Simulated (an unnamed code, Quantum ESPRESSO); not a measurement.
# Simulated XPS, UPS and emission spectra of MoSi2, part 6 of 7

What would valence photoemission of MoSi2 look like, and what sets its shape?

The unnamed code and Quantum ESPRESSO 7.5; DFT, PBE, plane-wave PAW, default files, scalar-relativistic (the session's first sound run).

So far, pressure (GPa): step 2 (the base run, PBE) 2.24; step 3 (with spin–orbit coupling, PBE spin-orbit) 2.24; step 4 (with PBEsol) -2.74; step 5 (the same cell in Quantum ESPRESSO) 1.95.

The database entry behind the starting cell is an old determination (1927), so it need not match the best structure at ambient conditions.

**8. Quantum ESPRESSO: bands**

Level of this step: DFT, PBE, plane waves, ultrasoft GBRV pseudopotentials, scalar-relativistic (Quantum ESPRESSO).

The bands are solved at chosen points on the fixed potential.

The input, bands.in:

```
&control
  calculation = 'bands'
  prefix = 'pes'
  outdir = './tmp'
  pseudo_dir = './pp'
  verbosity = 'high'
/
&system
  ibrav = 0
  nat = 3
  ntyp = 2
  ecutwfc = 40.0
  ecutrho = 200.0
  occupations = 'smearing'
  nbnd = 21
  smearing = 'fd'
  degauss = 0.00367
/
&electrons
  conv_thr = 3e-09
  mixing_beta = 0.5
  electron_maxstep = 120
  diago_full_acc = .true.
/
ATOMIC_SPECIES
Mo 95.9500 mo_pbe_v1.uspp.F.UPF
Si 28.0850 si_pbe_v1.uspp.F.UPF
CELL_PARAMETERS angstrom
 -1.600000000 1.600000000 3.930500000
 1.600000000 -1.600000000 3.930500000
 1.600000000 1.600000000 -3.930500000
ATOMIC_POSITIONS crystal
Mo 0.000000000 0.000000000 0.000000000
Si 0.667000000 0.667000000 0.000000000
Si 0.333000000 0.333000000 0.000000000
K_POINTS crystal
94
 0.00000000 0.00000000 0.00000000 1
 0.00000000 0.00000000 0.05000000 1
 0.00000000 0.00000000 0.10000000 1
 0.00000000 0.00000000 0.15000000 1
 0.00000000 0.00000000 0.20000000 1
 0.00000000 0.00000000 0.25000000 1
 ! [... 86 more points ...]
 0.50000000 0.50000000 -0.45828540 1
 0.50000000 0.50000000 -0.50000000 1
```

On the command line:

```bash
$ OMP_NUM_THREADS=1 mpirun -n 2 pw.x -nk 2 -in bands.in > bands.out
```

Output:

```text
[banner, memory and clock lines left out]
Program PWSCF v.7.5 starts

          URL

     Atomic positions and unit cell read from directory:
     ./tmp/pes.save/

     Message from routine setup:
     using ibrav=0 with symmetry is DISCOURAGED, use correct ibrav instead

     G-vector sticks info

     bravais-lattice index     =            0
     lattice parameter (alat)  =       8.5705  a.u.
     unit-cell volume          =     271.6091 (a.u.)^3
     number of atoms/cell      =            3
     number of atomic types    =            2
     number of electrons       =        22.00
     number of Kohn-Sham states=           21
     kinetic-energy cutoff     =      40.0000  Ry
     charge density cutoff     =     200.0000  Ry
     Exchange-correlation= SLA  PW   PBE  PBE
                           (   1   4   3   4   0   0   0)

     celldm(1)=   8.570451  celldm(2)=   0.000000  celldm(3)=   0.000000
     celldm(4)=   0.000000  celldm(5)=   0.000000  celldm(6)=   0.000000

     crystal axes: (cart. coord. in units of alat)
               a(1) = (  -0.352789   0.352789   0.866649 )
               a(2) = (   0.352789  -0.352789   0.866649 )
               a(3) = (   0.352789   0.352789  -0.866649 )

     reciprocal axes: (cart. coord. in units 2 pi/alat)
               b(1) = (  0.000000  1.417277  0.576935 )
               b(2) = (  1.417277  0.000000  0.576935 )
               b(3) = (  1.417277  1.417277  0.000000 )

     PseudoPot. # 1 for Mo read from file:
     ./pp/mo_pbe_v1.uspp.F.UPF
     Pseudo is Ultrasoft + core correction, Zval = 14.0
     Generated by new atomic code, or converted to UPF format
     Using radial grid of  889 points,  6 beta functions with:
                l(1) =   0
                l(2) =   0
                l(3) =   1
                l(4) =   1
                l(5) =   2
                l(6) =   2
     Q(r) pseudized with  6 coefficients,  rinner =    1.000   1.000   1.000
                                                       1.000   1.000

     PseudoPot. # 2 for Si read from file:
     ./pp/si_pbe_v1.uspp.F.UPF
     Pseudo is Ultrasoft + core correction, Zval =  4.0
     Generated by new atomic code, or converted to UPF format
     Using radial grid of  899 points,  6 beta functions with:
                l(1) =   0
                l(2) =   0
                l(3) =   1
                l(4) =   1
                l(5) =   2
                l(6) =   2
     Q(r) pseudized with  8 coefficients,  rinner =    0.900   0.900   0.900
                                                       0.900   0.900

     atomic species   valence    mass     pseudopotential
     Mo               14.00    95.95000     Mo( 1.00)
     Si                4.00    28.08500     Si( 1.00)

     16 Sym. Ops., with inversion, found

                                    s                        frac. trans.

      isym =  1     identity

 cryst.   s( 1) = (     1          0          0      )
                  (     0          1          0      )
                  (     0          0          1      )

 cart.    s( 1) = (  1.0000000  0.0000000  0.0000000 )
                  (  0.0000000  1.0000000 -0.0000000 )
                  ( -0.0000000 -0.0000000  1.0000000 )

      isym =  2     180 deg rotation - cart. axis [0,0,1]

 cryst.   s( 2) = (     0          1          0      )
                  (     1          0          0      )
                  (    -1         -1         -1      )

 cart.    s( 2) = ( -1.0000000 -0.0000000  0.0000000 )
                  ( -0.0000000 -1.0000000 -0.0000000 )
                  (  0.0000000  0.0000000  1.0000000 )

      isym =  3     180 deg rotation - cart. axis [0,1,0]

 cryst.   s( 3) = (     0          0          1      )
                  (    -1         -1         -1      )
                  (     1          0          0      )

 cart.    s( 3) = ( -1.0000000  0.0000000 -0.0000000 )
                  ( -0.0000000  1.0000000  0.0000000 )
                  (  0.0000000 -0.0000000 -1.0000000 )

      isym =  4     180 deg rotation - cart. axis [1,0,0]

 cryst.   s( 4) = (    -1         -1         -1      )
                  (     0          0          1      )
                  (     0          1          0      )

 cart.    s( 4) = (  1.0000000 -0.0000000 -0.0000000 )
                  ( -0.0000000 -1.0000000  0.0000000 )
                  ( -0.0000000  0.0000000 -1.0000000 )

      isym =  5     180 deg rotation - cart. axis [1,1,0]

 cryst.   s( 5) = (    -1          0          0      )
[...]
cart.    s( 5) = (  0.0000000  1.0000000 -0.0000000 )
[...]
isym =  6     180 deg rotation - cart. axis [1,-1,0]

 cryst.   s( 6) = (     0         -1          0      )
[...]
cart.    s( 6) = ( -0.0000000 -1.0000000 -0.0000000 )
[...]
isym =  7      90 deg rotation - cart. axis [0,0,-1]

 cryst.   s( 7) = (     1          1          1      )
[...]
cart.    s( 7) = ( -0.0000000  1.0000000  0.0000000 )
[...]
isym =  8      90 deg rotation - cart. axis [0,0,1]

 cryst.   s( 8) = (     0          0         -1      )
[...]
cart.    s( 8) = (  0.0000000 -1.0000000  0.0000000 )
[...]
isym =  9     inversion

 cryst.   s( 9) = (    -1          0          0      )
[...]
cart.    s( 9) = ( -1.0000000 -0.0000000 -0.0000000 )
[...]
isym = 10     inv. 180 deg rotation - cart. axis [0,0,1]

 cryst.   s(10) = (     0         -1          0      )
[...]
cart.    s(10) = (  1.0000000  0.0000000 -0.0000000 )
[...]
isym = 11     inv. 180 deg rotation - cart. axis [0,1,0]

 cryst.   s(11) = (     0          0         -1      )
[...]
cart.    s(11) = (  1.0000000 -0.0000000  0.0000000 )
[...]
isym = 12     inv. 180 deg rotation - cart. axis [1,0,0]

 cryst.   s(12) = (     1          1          1      )
[...]
cart.    s(12) = ( -1.0000000  0.0000000  0.0000000 )
[...]
isym = 13     inv. 180 deg rotation - cart. axis [1,1,0]

 cryst.   s(13) = (     1          0          0      )
[...]
cart.    s(13) = ( -0.0000000 -1.0000000  0.0000000 )
[...]
isym = 14     inv. 180 deg rotation - cart. axis [1,-1,0]

 cryst.   s(14) = (     0          1          0      )
[...]
cart.    s(14) = (  0.0000000  1.0000000  0.0000000 )
[...]
isym = 15     inv.  90 deg rotation - cart. axis [0,0,-1]

 cryst.   s(15) = (    -1         -1         -1      )
[...]

     The potential is recalculated from file :
     ./tmp/pes.save/charge-density

     Starting wfcs are   21 randomized atomic wfcs

     Band Structure Calculation
     Davidson diagonalization with overlap

     Computing kpt #:     1  of    47 on this pool

     Computing kpt #:     2  of    47 on this pool

     Computing kpt #:     3  of    47 on this pool

     Computing kpt #:     4  of    47 on this pool

     Computing kpt #:     5  of    47 on this pool

     Computing kpt #:     6  of    47 on this pool

     Computing kpt #:     7  of    47 on this pool

     Computing kpt #:     8  of    47 on this pool

     Computing kpt #:     9  of    47 on this pool

     Computing kpt #:    10  of    47 on this pool

     Computing kpt #:    11  of    47 on this pool

     Computing kpt #:    12  of    47 on this pool

     Computing kpt #:    13  of    47 on this pool

     Computing kpt #:    14  of    47 on this pool

     Computing kpt #:    15  of    47 on this pool

     Computing kpt #:    16  of    47 on this pool

[...]
Computing kpt #:    40  of    47 on this pool

     Computing kpt #:    41  of    47 on this pool

     Computing kpt #:    42  of    47 on this pool

     Computing kpt #:    43  of    47 on this pool

     Computing kpt #:    44  of    47 on this pool

     Computing kpt #:    45  of    47 on this pool

     Computing kpt #:    46  of    47 on this pool

     Computing kpt #:    47  of    47 on this pool

     ethr =  1.36E-11,  avg # of iterations = 36.8

     End of band structure calculation

          k = 0.0000 0.0000 0.0000 (  1171 PWs)   bands (ev):

   -44.7018 -18.8579 -18.7595 -18.7595   2.6002   9.7214  12.5899  13.0437
    13.4040  13.4040  16.4727  19.1324  19.1770  19.6933  19.6933  20.1197
    21.0838  21.0838  26.5739  29.5675  29.5989

          k = 0.0709 0.0709 0.0000 (  1159 PWs)   bands (ev):

   -44.7009 -18.8566 -18.7657 -18.7648   2.6777   9.7915  12.2714  13.0659
    13.1980  13.7466  16.1781  18.8665  19.3377  19.5370  19.7284  20.3422
    21.2436  21.4699  26.8996  28.2752  29.3450

          k = 0.1417 0.1417 0.0000 (  1155 PWs)   bands (ev):

   -44.6983 -18.8530 -18.7834 -18.7801   2.9075   9.9905  11.7925  12.6839
    13.1345  14.2547  15.4403  18.4490  19.4285  19.6068  19.8143  20.5899
    21.8326  22.2588  26.3164  27.7711  28.9585

          k = 0.2126 0.2126 0.0000 (  1157 PWs)   bands (ev):

   -44.6943 -18.8475 -18.8102 -18.8039   3.2813  10.2758  11.3728  12.0400
    13.2543  14.5510  14.5842  18.2659  19.4337  19.7304  19.8968  20.7101
    22.9288  23.0694  24.3970  28.6884  28.8429

          k = 0.2835 0.2835 0.0000 (  1159 PWs)   bands (ev):

   -44.6892 -18.8427 -18.8406 -18.8338   3.7855  10.5411  11.0490  11.3867
    13.4301  13.7806  14.5928  18.4551  19.4660  19.7226  19.9046  20.7383
    22.6459  23.6163  24.4011  28.5964  28.6747

          k = 0.3543 0.3543 0.0000 (  1167 PWs)   bands (ev):

   -44.6837 -18.8770 -18.8668 -18.8332   4.3994  10.5925  10.7870  10.8296
    13.3717  13.6629  14.3440  18.8781  19.3826  19.6507  19.7822  20.6326
    21.3454  23.7423  26.1211  28.9290  28.9895

          k = 0.4252 0.4252 0.0000 (  1157 PWs)   bands (ev):

   -44.6781 -18.9096 -18.8997 -18.8259   5.0906  10.2733  10.3509  10.7111
    13.3357  13.9465  13.9863  18.9286  19.2504  19.5218  19.5545  20.2012
    21.0975  23.7459  28.0105  28.9926  29.6347

          k = 0.4960 0.4960 0.0000 (  1164 PWs)   bands (ev):

   -44.6731 -18.9375 -18.9292 -18.8194   5.8036   9.8626  10.0398  10.6795
    13.2569  13.6194  14.2630  18.4340  19.1660  19.3679  19.4580  20.0570
    21.2110  24.0161  27.6382  29.9820  30.5227

          k = 0.5669 0.5669 0.0000 (  1158 PWs)   bands (ev):

[...]
21.3567  24.5765  26.0549  31.0290  31.5178

          k = 0.6378 0.6378 0.0000 (  1174 PWs)   bands (ev):

[...]
21.4520  24.6393  25.1656  30.8471  31.1646

          k = 0.7086 0.7086 0.0000 (  1172 PWs)   bands (ev):

[...]
21.4570  23.9741  25.4294  30.7611  30.8532

          k = 0.7086 0.7086 0.0288 (  1178 PWs)   bands (ev):

[...]
21.4613  24.0066  25.4502  30.5816  30.7755

          k = 0.7086 0.7086 0.0577 (  1178 PWs)   bands (ev):

[...]
21.4736  24.1042  25.5120  30.2170  30.5560

          k = 0.7086 0.7086 0.0865 (  1176 PWs)   bands (ev):

[...]
21.4923  24.2662  25.6133  29.8099  30.2265

          k = 0.7086 0.7086 0.1154 (  1174 PWs)   bands (ev):

[...]
21.5151  24.4907  25.7514  29.3985  29.8213

          k = 0.7086 0.7086 0.1442 (  1166 PWs)   bands (ev):

[...]
21.5391  24.7734  25.9235  28.9946  29.3679

[...]
k =-0.0000-0.0000 0.0577 (  1167 PWs)   bands (ev):

[...]
k =-0.0000-0.0000 0.1154 (  1147 PWs)   bands (ev):

[...]
k =-0.0000-0.0000 0.2308 (  1143 PWs)   bands (ev):

[...]
k =-0.0000 0.0000 0.4039 (  1159 PWs)   bands (ev):

[...]
k =-0.0000-0.0000 0.4615 (  1155 PWs)   bands (ev):

[...]
k =-0.0000-0.0000 0.5192 (  1155 PWs)   bands (ev):

[...]
k = 0.1774-0.0000 0.5769 (  1148 PWs)   bands (ev):

[...]
k = 0.3547-0.0000 0.5769 (  1146 PWs)   bands (ev):

[...]
k = 0.8261-0.0000 0.0000 (  1162 PWs)   bands (ev):

[...]
k = 0.7435 0.0000-0.0000 (  1148 PWs)   bands (ev):

[...]
k = 0.5782-0.0000-0.0000 (  1156 PWs)   bands (ev):

[...]
k = 0.4130-0.0000 0.0000 (  1158 PWs)   bands (ev):

[...]
k = 0.7439 0.6734-0.0000 (  1184 PWs)   bands (ev):

[...]
k = 0.7791 0.6382-0.0000 (  1174 PWs)   bands (ev):

[...]
k = 0.8143 0.6030-0.0000 (  1172 PWs)   bands (ev):

[...]
k = 0.4138 0.4138 0.5769 (  1170 PWs)   bands (ev):

[...]
23.4223  25.0329  26.2311  27.2924  27.6349

          k = 0.3547 0.3547 0.5769 (  1150 PWs)   bands (ev):

[...]
23.6921  24.9302  26.2648  26.3644  26.7680

          k = 0.2956 0.2956 0.5769 (  1154 PWs)   bands (ev):

[...]
23.5689  24.8579  25.0707  26.2470  26.9780

          k = 0.2365 0.2365 0.5769 (  1140 PWs)   bands (ev):

[...]
23.1544  23.8971  24.8355  25.9430  27.8839

          k = 0.1774 0.1774 0.5769 (  1150 PWs)   bands (ev):

   -44.6959 -18.8709 -18.7967 -18.7931   4.7553   6.5476  12.1253  12.6680
    14.9047  14.9998  15.3807  15.7363  17.1795  21.5171  22.1948  22.4634
    22.6822  22.9724  24.8845  25.6754  27.8159

          k = 0.1182 0.1182 0.5769 (  1160 PWs)   bands (ev):

   -44.6988 -18.8769 -18.7776 -18.7758   4.5687   6.2860  12.3534  13.2237
    15.1576  15.2499  15.4238  15.6261  16.9755  21.0761  21.8708  22.2941
    23.0233  23.8288  25.0282  25.4163  26.9664

          k = 0.0591 0.0591 0.5769 (  1150 PWs)   bands (ev):

   -44.7006 -18.8806 -18.7654 -18.7649   4.4571   6.1186  12.5082  13.6295
    15.3988  15.4163  15.4604  15.5560  16.7414  20.7768  21.3891  22.0483
    23.7538  25.0872  25.2229  25.2900  26.0560

          k = 0.0000 0.0000 0.5769 (  1154 PWs)   bands (ev):

   -44.7012 -18.8819 -18.7611 -18.7611   4.4200   6.0612  12.5634  13.7768
    15.4749  15.4749  15.5315  15.5315  16.6071  20.6727  21.2130  21.9649
    24.4839  25.1512  25.1512  25.6388  25.7562

     XML data file, pseudopotentials, collected wavefunctions

```

[end of part 6 of 7]

[Logs are printed without paths, hosts, clocks, repeated set-up lines and the standing remarks that a program may print on its own settings, such as how far it seeks lower states.]

[Hosts, paths, dates, database ids (printed as entryN), source tags and the programs' standing remarks are cut or masked in the printed files.]

[Maps of the electrostatic potential energy from the unnamed code leave out the sawtooth potential of an applied field or a dipole correction, so their vacuum need not be flat; work functions include it.]

[Peak lists hold at most the 14 tallest peaks of each spectrum; further lines can be left out.]
